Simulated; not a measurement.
# H_i (antibonding, by N) in GaN (P6_3mc), charge +1, part 2 of 2

Wanted: the geometry of H_i (antibonding, by N) at charge +1 in GaN (P6_3mc), and the states that it brings. We take a cell of 72 host atoms with 1 H put in.

Plane-wave PAW DFT, r2SCAN and PBEsol; relaxation and single points of a defect supercell at fixed charge in a uniform background.

So far: The starting structure; Relaxing the atoms, r2SCAN.

### 3. Levels and charges at this geometry

Level of this step: plane-wave PAW DFT, r2SCAN; single point of a charged defect supercell on the structure relaxed with r2SCAN; PAW set soft_1.

Defect states can disperse in a cell of this size, so the energy is taken again at a 2×2×2 shifted mesh, on the relaxed structure. This run also reports how far each state near the gap is spread.

The sampling is now a 2×2×2 shifted mesh.

File qp1.point/input.yaml:

```yaml
crystal:
  checkpoint: "../qp1.relax.run"
  host: checkpoint
total_charge: 1
basis:
  ecutwfc: 500
  xc_grid: 2
hamiltonian:
  xc: r2scan
  pseudopotentials: { kind: paw, paw: { folder: soft_1 } }
kpoints:
  mp_grid: { grid: [2, 2, 2], shift: [0.5, 0.5, 0.5] }
scf:
  occupations: { method: fermi_dirac, width: 0.01 }
  max_iter: 80
output:
  forces: true
  eigenvalues: true
  charged_corrections:
    epsilon: [5.83, 5.83, 6.02]
    static_epsilon: [10.1, 10.1, 11.19]
    defect_position: [0.614274, 0.561881, 0.405413]
  eigenstates: { localisation: true }
  populations: true
  band_densities: [{ bands: [v1, v1] }, { bands: [c1, c1] }]
  write_density: true
  write_potential: true
  volumetric_format: npy
  elf: true
checkpoint:
  read: "../qp1.relax.run"
  write: "../qp1.point.run"
  compress: false
  write_wavefunctions: false
  write_every: 100000
```

Command:

```
$ dft run input.yaml --threads 4 --pin off --max-ram 15073MiB --backend cpu --events-out ev --progress --plain --runs-dir out
```

Numbers of over 12 decimals in the logs are rounded to 6 here.

Log:

```text
[...]
crystal.checkpoint: the structure is that of <dir>, a `relax` run, at its step 5: its result, under r2scan at a charge of 1 e; 73 atoms read, 0 with a starting moment; crystal.structure_sha256 for this input is
[...]
Crystal: 73 atoms, lattice volume = 818.845 Å³
Basis set: ecut = 500 eV, 20899 PW (Γ), exchange–correlation on 144×144×160 points (8 copies of the dense FFT grid, shifted against one another)
Bands: 397, of which v1, the nominal top of the filled ones, is band 324 counted from 1 (323 counted from 0)
Symmetry: 1 space group operations
[...]
k-points: 4 of 8 (time reversal used)
[...]
Stability of the state it starts from, as read at its close in the unpolarized treatment: not read negative (Ritz values of 1 − χ₀K, real part plus size of imaginary part, from 1.2 to 1.4, by its mixing steps under no symmetry)
[...]
SCF iter   7: F=-150375.583036 eV  HF=-150375.583036 eV  |F-HF|=2.91e-8  |Δ(HF+E_count)|=   7.47e-8  Δρ=2.53e-6  dr2=4.63e-8  dr2_τ=6.21e-9  ethr=1.54e-11  ⟨swp⟩=7.8  Hψ=11143  notcnv=0
SCF 1 converged in 7 iterations: F = -150375.583036 eV  dr2 = 4.63e-8
[...]
SCF converged after 7 iterations
Free energy (F): -150375.583036 eV
[...]
Internal energy: -150375.583036 eV  (E = F + TS)
E sigma→0 (E₀):  -150375.583036 eV
Fermi energy:    11.018996 eV
[...]
--- Forces (eV/Å), atoms counted from 1 ---
  atom   1  Ga    -0.00934853    -0.00277508    -0.00170916
  atom   2  Ga     0.00140677    -0.01053567     0.00711299
  [... 30 atoms left out ...]
  atom  33  Ga    -0.00634402     0.00360986     0.01366382
  atom  34  Ga     0.00328902    -0.00786568    -0.00218431
  atom  35  N     -0.04852770     0.14110491    -0.11202387
  atom  36  N     -0.01193806     0.00757752    -0.00481594
  [... 6 atoms left out ...]
  atom  43  N      0.01200963    -0.01516205    -0.00868838
  [... 14 atoms left out ...]
  atom  58  Ga     0.02073912     0.00178804     0.00751829
  [... 1 atom left out ...]
  atom  60  N     -0.01664545    -0.00466736    -0.00845485
  [... 5 atoms left out ...]
  atom  66  Ga     0.01498868    -0.00854629     0.00322509
  atom  67  N      0.05524533    -0.00148680     0.02627083
  [... 5 atoms left out ...]
  atom  73  H     -0.02868207    -0.12383081     0.04785440
  max |Σ_I F_I| component: 9.46e-3 eV/Å
[...]
F Makov-Payne    = n/a  (the rows are of the electrons' constant alone; dft place-levels tells what screens the charge)
[...]
--- Band table (eV) ---
[...]
[... further k-points left out ...]
--- Löwdin populations: 73 sites ---
  site symbol       q [e]
     0     Ga     12.1356
     1     Ga     12.1361
  [... 30 atoms left out ...]
    32     Ga     12.1332
    33     Ga     12.1338
    34      N      5.7960
    35      N      5.8143
  [... 6 atoms left out ...]
    42      N      5.8164
  [... 14 atoms left out ...]
    57     Ga     12.1333
  [... 1 atom left out ...]
    59      N      5.8144
  [... 5 atoms left out ...]
    65     Ga     12.1484
    66      N      5.8166
  [... 5 atoms left out ...]
    72      H      0.6934
  spilling = 0.001729 (of n_electrons = 648.000000)
--- Band densities, each state counted as filled ---
  window                                       electrons  max residual (eV)  cut levels
  bands: [v1, v1]                               2.000000             1.2e-9           0
  bands: [c1, c1]                               2.000000             1.4e-4           0
```

Wall time 2.6 min (4 threads of Arm Neoverse V2, shared host); peak memory 7.2 GiB; 10 min of CPU time.

Reading the cycles: dr2 is the Hartree energy of the density residual (eV), the measure of convergence; HF is the Harris–Foulkes estimate of the energy, which meets the free energy F at convergence.

Under r2SCAN at a 2×2×2 shifted mesh the largest force component on this structure is 0.14 eV/Å, so it isn't at rest in these settings.

From eigenstates.tsv, first k-point; energies on the run's zero. The participation number counts the atoms that a state is spread over, of 73; bands count from 0.

```tsv
spin	band	energy (eV)	occupation	participation	largest share on	share
both	318	8.828	2.00	39.2	N71	0.05
both	319	8.865	2.00	41.9	N31	0.05
both	320	8.885	2.00	47.6	N47	0.03
both	321	8.931	2.00	42.5	N12	0.04
both	322	9.133	2.00	45.5	N55	0.03
both	323	9.193	2.00	44.4	N23	0.04
both	324	13.285	0.00	66.0	Ga26	0.03
both	325	13.975	0.00	32.1	Ga26	0.12
both	326	14.122	0.00	62.3	N43	0.03
both	327	14.230	0.00	57.5	Ga26	0.04
both	328	14.351	0.00	62.9	Ga34	0.03
```

Under r2SCAN at the first k-point of a 2×2×2 shifted mesh, the highest filled state is spread over 44 of 73 atoms, and the lowest empty one, 4.09 eV above it, is spread over 66 of 73 atoms.

Löwdin populations of the atoms near the centre, and their excess over far atoms of the same element, which can also hold differences between inequivalent host sites (the log counts sites from 0):

```tsv
atom	distance from the centre (Å)	electrons	excess
H73	0.14	0.693	-
N35	0.89	5.796	-0.017
Ga58	2.02	12.133	-0.005
Ga34	2.02	12.134	-0.005
Ga33	2.05	12.133	-0.005
N67	2.40	5.817	0.004
N43	2.42	5.816	0.004
N60	2.77	5.814	0.002
```

Smooth density of the highest filled band in the ac plane at fractional y = 0.562, through the centre, with atoms of Ga and N and H within 0.45 Å of it.

Ten steps, logarithmic in the rise over the least value, from '0' (0.00 × 1e-2 Å⁻³) to '9' (3.20 × 1e-2 Å⁻³), each cell a mean:
```
535743566535743455435743566
531013566531113455431113566
320002444320002344320002444
100000122100000111100000122
010011000010011000010011000
343244211343344201243244211
578787412578786412478787412
589997412589897412579897412
466465311355465311355365301
121022100121022100121012100
001110000012210000001220000
125741222136620000014652222
314532344323311222111332344
310002344310001233210002344
210001232200000122100001233
000000010000000000000000011
110011100110011000010011000
343244211333244211333244211
578787422577786412478786412
589997412589997412589897412
356465311356465311356465301
121011100121021100121011000
112221111111221111011111111
337863344337862333337863344
```
Columns run along a (9.5 Å), rows up along c (10.4 Å). Atoms in or near the plane, at fractional coordinates: Ga at (0.11, 0.50), N at (0.11, 0.19), Ga at (0.11, 0.00), N at (0.11, 0.69), Ga at (0.43, 0.51), N at (0.44, 0.19), Ga at (0.44, 0.00), N at (0.44, 0.69), Ga at (0.79, 0.51), N at (0.78, 0.19), Ga at (0.78, 0.00), N at (0.78, 0.69), H at (0.62, 0.40).

Smooth density of the lowest empty band in the ac plane at fractional y = 0.562, through the centre, with atoms of Ga and N and H within 0.45 Å of it.

Values in units of 1e-2 Å⁻³, 13 rows by 16 columns, each cell a mean:
```
 0.1  0.1  0.1  0.1  0.0  0.1  0.1  0.0  0.1  0.0  0.1  0.1  0.0  0.1  0.0  0.0
 0.1  0.2  0.2  0.1  0.1  0.1  0.1  0.2  0.1  0.1  0.1  0.1  0.2  0.1  0.1  0.1
 0.1  0.1  0.1  0.2  0.3  0.2  0.1  0.1  0.1  0.3  0.3  0.1  0.1  0.1  0.2  0.3
 0.1  1.3  1.3  0.1  0.2  0.1  0.8  1.7  0.4  0.2  0.2  0.4  1.7  0.8  0.1  0.2
 0.1  1.1  1.2  0.1  0.1  0.1  0.8  1.8  0.3  0.1  0.1  0.3  1.8  0.7  0.1  0.1
 0.2  0.2  0.2  0.2  0.2  0.3  0.2  0.2  0.3  0.2  0.2  0.2  0.2  0.2  0.3  0.2
 0.2 -0.2 -0.2  0.2  0.1  0.1 -0.1 -0.3  0.3  0.1  0.1  0.2 -0.3  0.0  0.1  0.1
 0.1  0.3  0.3  0.1  0.0  0.0  0.2  0.4  0.2  0.4  0.5  0.2  0.3  0.2  0.0  0.0
 0.1  0.1  0.1  0.2  0.2  0.2  0.1  0.2  0.3  0.6  0.6  0.3  0.1  0.1  0.2  0.2
 0.1  0.4  0.5  0.1  0.3  0.2  0.3  0.7  0.2  0.4  0.4  0.2  0.7  0.3  0.2  0.3
 0.2  1.8  1.9  0.2  0.1  0.1  0.9  2.9  0.7  0.1  0.1  0.7  2.7  1.0  0.1  0.1
 0.1  0.2  0.2  0.1  0.2  0.2  0.2  0.3  0.1  0.1  0.1  0.1  0.3  0.2  0.2  0.2
 0.2 -0.1  0.0  0.2  0.1  0.2  0.2 -0.2  0.3  0.2  0.2  0.3 -0.2  0.2  0.2  0.1
```
Columns run along a (9.5 Å), rows up along c (10.4 Å). Atoms in or near the plane, at fractional coordinates: Ga at (0.11, 0.50), N at (0.11, 0.19), Ga at (0.11, 0.00), N at (0.11, 0.69), Ga at (0.43, 0.51), N at (0.44, 0.19), Ga at (0.44, 0.00), N at (0.44, 0.69), Ga at (0.79, 0.51), N at (0.78, 0.19), Ga at (0.78, 0.00), N at (0.78, 0.69), H at (0.62, 0.40).

ELF in the ac plane at fractional y = 0.562, through the centre, with atoms of Ga and N and H within 0.45 Å of it. It is the smooth field of the valence electrons, not physical close to the nuclei.

Values, 13 rows by 16 columns, each cell a mean:
```
0.30 0.12 0.12 0.31 0.59 0.41 0.15 0.10 0.21 0.54 0.53 0.20 0.09 0.15 0.42 0.59
0.20 0.09 0.10 0.21 0.38 0.27 0.11 0.10 0.15 0.35 0.34 0.14 0.10 0.11 0.28 0.38
0.21 0.36 0.35 0.20 0.16 0.17 0.35 0.39 0.26 0.16 0.16 0.27 0.40 0.34 0.17 0.16
0.60 0.62 0.63 0.59 0.18 0.42 0.73 0.50 0.73 0.24 0.25 0.73 0.50 0.73 0.42 0.18
0.56 0.69 0.69 0.55 0.11 0.37 0.71 0.65 0.67 0.20 0.21 0.68 0.65 0.71 0.37 0.12
0.19 0.24 0.24 0.19 0.10 0.17 0.20 0.21 0.22 0.10 0.10 0.22 0.20 0.20 0.16 0.10
0.23 0.06 0.05 0.24 0.47 0.29 0.07 0.05 0.19 0.44 0.43 0.19 0.05 0.07 0.30 0.47
0.30 0.16 0.16 0.31 0.54 0.39 0.17 0.15 0.26 0.83 0.83 0.26 0.15 0.18 0.40 0.54
0.12 0.10 0.10 0.12 0.21 0.15 0.09 0.09 0.10 0.37 0.37 0.10 0.09 0.09 0.15 0.21
0.42 0.67 0.67 0.41 0.18 0.28 0.64 0.67 0.55 0.20 0.20 0.55 0.67 0.64 0.27 0.18
0.65 0.53 0.54 0.64 0.16 0.46 0.70 0.38 0.75 0.27 0.28 0.75 0.37 0.71 0.45 0.17
0.34 0.58 0.58 0.34 0.06 0.22 0.54 0.60 0.46 0.12 0.12 0.46 0.60 0.54 0.22 0.06
0.19 0.09 0.08 0.19 0.27 0.21 0.12 0.07 0.17 0.24 0.23 0.17 0.08 0.12 0.21 0.26
```
Columns run along a (9.5 Å), rows up along c (10.4 Å). Atoms in or near the plane, at fractional coordinates: Ga at (0.11, 0.50), N at (0.11, 0.19), Ga at (0.11, 0.00), N at (0.11, 0.69), Ga at (0.43, 0.51), N at (0.44, 0.19), Ga at (0.44, 0.00), N at (0.44, 0.69), Ga at (0.79, 0.51), N at (0.78, 0.19), Ga at (0.78, 0.00), N at (0.78, 0.69), H at (0.62, 0.40).

### 4. Levels and charges at this geometry, PBEsol

PBEsol on the same structure is run to see how far the result rests on the functional, though not on the errors that semilocal functionals share. This run also reports how far each state near the gap is spread.

qp1.pbesol/input.yaml, as its differences from qp1.point/input.yaml of step 3:

```diff
@@ -5,7 +5,7 @@
 basis:
-  ecutwfc: 500
+  ecutwfc: 420
   xc_grid: 2
 hamiltonian:
-  xc: r2scan
-  pseudopotentials: { kind: paw, paw: { folder: soft_1 } }
+  xc: pbesol
+  pseudopotentials: { kind: paw, paw: { folder: soft_1 }, xc_functional: pbe }
 kpoints:
@@ -28,6 +28,4 @@
   volumetric_format: npy
-  elf: true
 checkpoint:
-  read: "../qp1.relax.run"
-  write: "../qp1.point.run"
+  write: "../qp1.pbesol.run"
   compress: false
```

Log:

```text
[...]
Crystal: 73 atoms, lattice volume = 818.845 Å³
Basis set: ecut = 420 eV, 15995 PW (Γ), exchange–correlation on 128×128×144 points (8 copies of the dense FFT grid, shifted against one another)
Bands: 397, of which v1, the nominal top of the filled ones, is band 324 counted from 1 (323 counted from 0)
Symmetry: 1 space group operations
[...]
k-points: 4 of 8 (time reversal used)
[...]
SCF iter   1: F=—  HF=-148471.167988 eV  |F-HF|=—  |Δ(HF+E_count)|=         —  Δρ=1.09e-1  dr2=8.04e1  ethr=3.10e-3  ⟨swp⟩=4.2  Hψ=5013  notcnv=0  defer=32
[...]
SCF iter  11: F=-148447.984054 eV  HF=-148447.984054 eV  |F-HF|=2.95e-8  |Δ(HF+E_count)|=   3.31e-7  Δρ=2.85e-6  dr2=5.48e-8  ethr=1.54e-11  ⟨swp⟩=14.0  Hψ=13722  notcnv=0
SCF 1 converged in 11 iterations: F = -148447.984054 eV  dr2 = 5.48e-8
[...]
SCF converged after 11 iterations
Free energy (F): -148447.984054 eV
[...]
atom  67  N      0.02745867    -0.00778028     0.00471658
  [... 5 atoms left out ...]
  atom  73  H     -0.02228145     0.46368496    -0.15753311
  max |Σ_I F_I| component: 6.75e-5 eV/Å
[...]
--- Band table (eV) ---
[...]
[... further k-points left out ...]
--- Löwdin populations: 73 sites ---
  site symbol       q [e]
     0     Ga     12.2134
     1     Ga     12.2137
  [... 30 atoms left out ...]
    32     Ga     12.2122
    33     Ga     12.2119
    34      N      5.7331
    35      N      5.7398
  [... 6 atoms left out ...]
    42      N      5.7418
  [... 14 atoms left out ...]
    57     Ga     12.2115
  [... 1 atom left out ...]
    59      N      5.7399
  [... 5 atoms left out ...]
    65     Ga     12.2264
    66      N      5.7420
  [... 5 atoms left out ...]
    72      H      0.6882
  spilling = 0.001528 (of n_electrons = 648.000000)
--- Band densities, each state counted as filled ---
  window                                       electrons  max residual (eV)  cut levels
  bands: [v1, v1]                               2.000000             2.0e-9           0
  bands: [c1, c1]                               2.000000             5.5e-5           0
[key lines of the parts left out:]
Fermi energy:    10.926012 eV
```

It took 2 min on 4 threads; peak memory 5.6 GiB.

Under PBEsol at a 2×2×2 shifted mesh the largest force component on this structure is 0.46 eV/Å, so it isn't at rest in these settings.

Under PBEsol at the first k-point of a 2×2×2 shifted mesh, the highest filled state is spread over 45 of 73 atoms, and the lowest empty one, 3.60 eV above it, is spread over 65 of 73 atoms.

Smooth density of the highest filled band in the ac plane at fractional y = 0.562, through the centre, with atoms of Ga and N and H within 0.45 Å of it.

Ten steps, logarithmic in the rise over the least value, from '_' (0.00 × 1e-2 Å⁻³) to '@' (3.34 × 1e-2 Å⁻³), each cell a mean:
```
++--++##==--++++++==--++**==--==++++==--++**==--++++**
++--..__..--++****++--..____--==++++==::..__..--++****
--::______::--====--::______::--====--..______::--====
..__________........__________........__________......
__..____....________..____....______________....______
--==--::====::....--==----====::__..::----::====::....
++##%%##%%##==..::++##%%##%%**==..::==##%%##%%##==..::
++%%@@@@@@##==..::++%%@@%%@@##==..::++##@@%%@@##==..::
==****==**++--....--++++==**++--....--++++--**++--__..
..::..__::::..____......__::::..____..::..__......____
____......__________..::::..____________..::::________
..::++##==....::::..--****::__________..==**++::::::::
--..==++--::--====::..----....::::::......----..--====
--..______::--====--..______..::----::..______::--====
::..______..::::::..__________..::::..________..::::::
______________________________________________________
....____......______..____....________..____....______
--==--::====::....------::====::....::----::==--::....
++##%%##%%##==::::==######%%**==..::==##%%##%%**==..::
++%%@@@@@@##==..::++##@@@@@@##==..::++##@@%%@@##==..::
--++**==**++--....--++++==**++--....--++**==**++::__..
......__....______......__......____......__....______
....::::::........__....::::........__................
----##%%**------------##%%**::::----::--##%%**--------
```
Columns run along a (9.5 Å), rows up along c (10.4 Å). Atoms in or near the plane, at fractional coordinates: Ga at (0.11, 0.50), N at (0.11, 0.19), Ga at (0.11, 0.00), N at (0.11, 0.69), Ga at (0.43, 0.51), N at (0.44, 0.19), Ga at (0.44, 0.00), N at (0.44, 0.69), Ga at (0.79, 0.51), N at (0.78, 0.19), Ga at (0.78, 0.00), N at (0.78, 0.69), H at (0.62, 0.40).

From the caveats of place-levels on the r2SCAN run of this state at a 2×2×2 shifted mesh, each cut to its opening words:

- charge +1: it parts from the run at its places by a charge that spreads by about 3.7 Å along one vector (1.4 Å or more is wide), by its potential at epsilon [5.83, 5.83, [...]

### 5. What came out

```json
{
 "charge": "+1",
 "total moment": "none, the run has no spin polarisation",
 "energy gained in the first finished relaxation of this state as set up": "2.89 eV, from the start as set up",
 "largest displacement from the places given at the start (r2SCAN)": "0.17 Å",
 "neighbours of H73 (r2SCAN)": "N 1.03, Ga 2.05, Ga 2.07, Ga 2.07, N 2.31, N 2.34 Å",
 "highest filled state at the first k-point (r2SCAN, 2×2×2 shifted mesh)": "spread over 44 of 73 atoms",
 "lowest empty state at the first k-point (r2SCAN, 2×2×2 shifted mesh)": "4.09 eV above it, spread over 66 of 73 atoms",
 "highest filled state at the first k-point (PBEsol, 2×2×2 shifted mesh)": "spread over 45 of 73 atoms",
 "lowest empty state at the first k-point (PBEsol, 2×2×2 shifted mesh)": "3.60 eV above it, spread over 65 of 73 atoms"
}
```

**Reading.** At charge +1 the cell relaxes by 2.89 eV from its start (a figure that depends in part on that start) in its first finished relaxation; after the last one (r2SCAN) atoms stand up to 0.17 Å from the places given at the start; at the first k-point (r2SCAN, 2×2×2 shifted mesh) the highest filled state is spread over 44 of 73 atoms and the lowest empty one lies 4.09 eV above it. place-levels (r2SCAN) holds charge +1 at 0 μB, and puts (+1/0) at 3.07 eV above the valence top, with a gap of 2.35 eV. The energy fell by 2.891 eV from the randomly displaced start; against the sites as typed, Ga33 ends farthest off, by 0.17 Å, once the mean shift is taken out. Under r2SCAN at a 2×2×2 shifted mesh the largest force component on this structure is 0.14 eV/Å, so it isn't at rest in these settings. Against a neutral run at the same places, place-levels reads the difference in charge as wide (3.65 Å where it is widest against the cell, wide from 1.43 Å); the carrier so read can be that of either run. Keep in mind (r2SCAN results): r2SCAN makes the gap too small and tends to spread out bound carriers; force components of up to 0.14 eV/Å remain in a run at the final settings.

[Logs are printed without paths, hosts, clocks, repeated set-up lines and the standing remarks that a program may print on its own settings, such as how far it seeks lower states.]

[Hosts, paths, dates, database ids (printed as entryN), source tags and the programs' standing remarks are cut or masked in the printed files.]

[A defect's name tells the site on which it was built; relaxed atoms can leave that site.]

[For some hosts the program warned that the k-mesh of the response run may be too coarse for force constants and the static dielectric constant; such warnings are not shown here.]
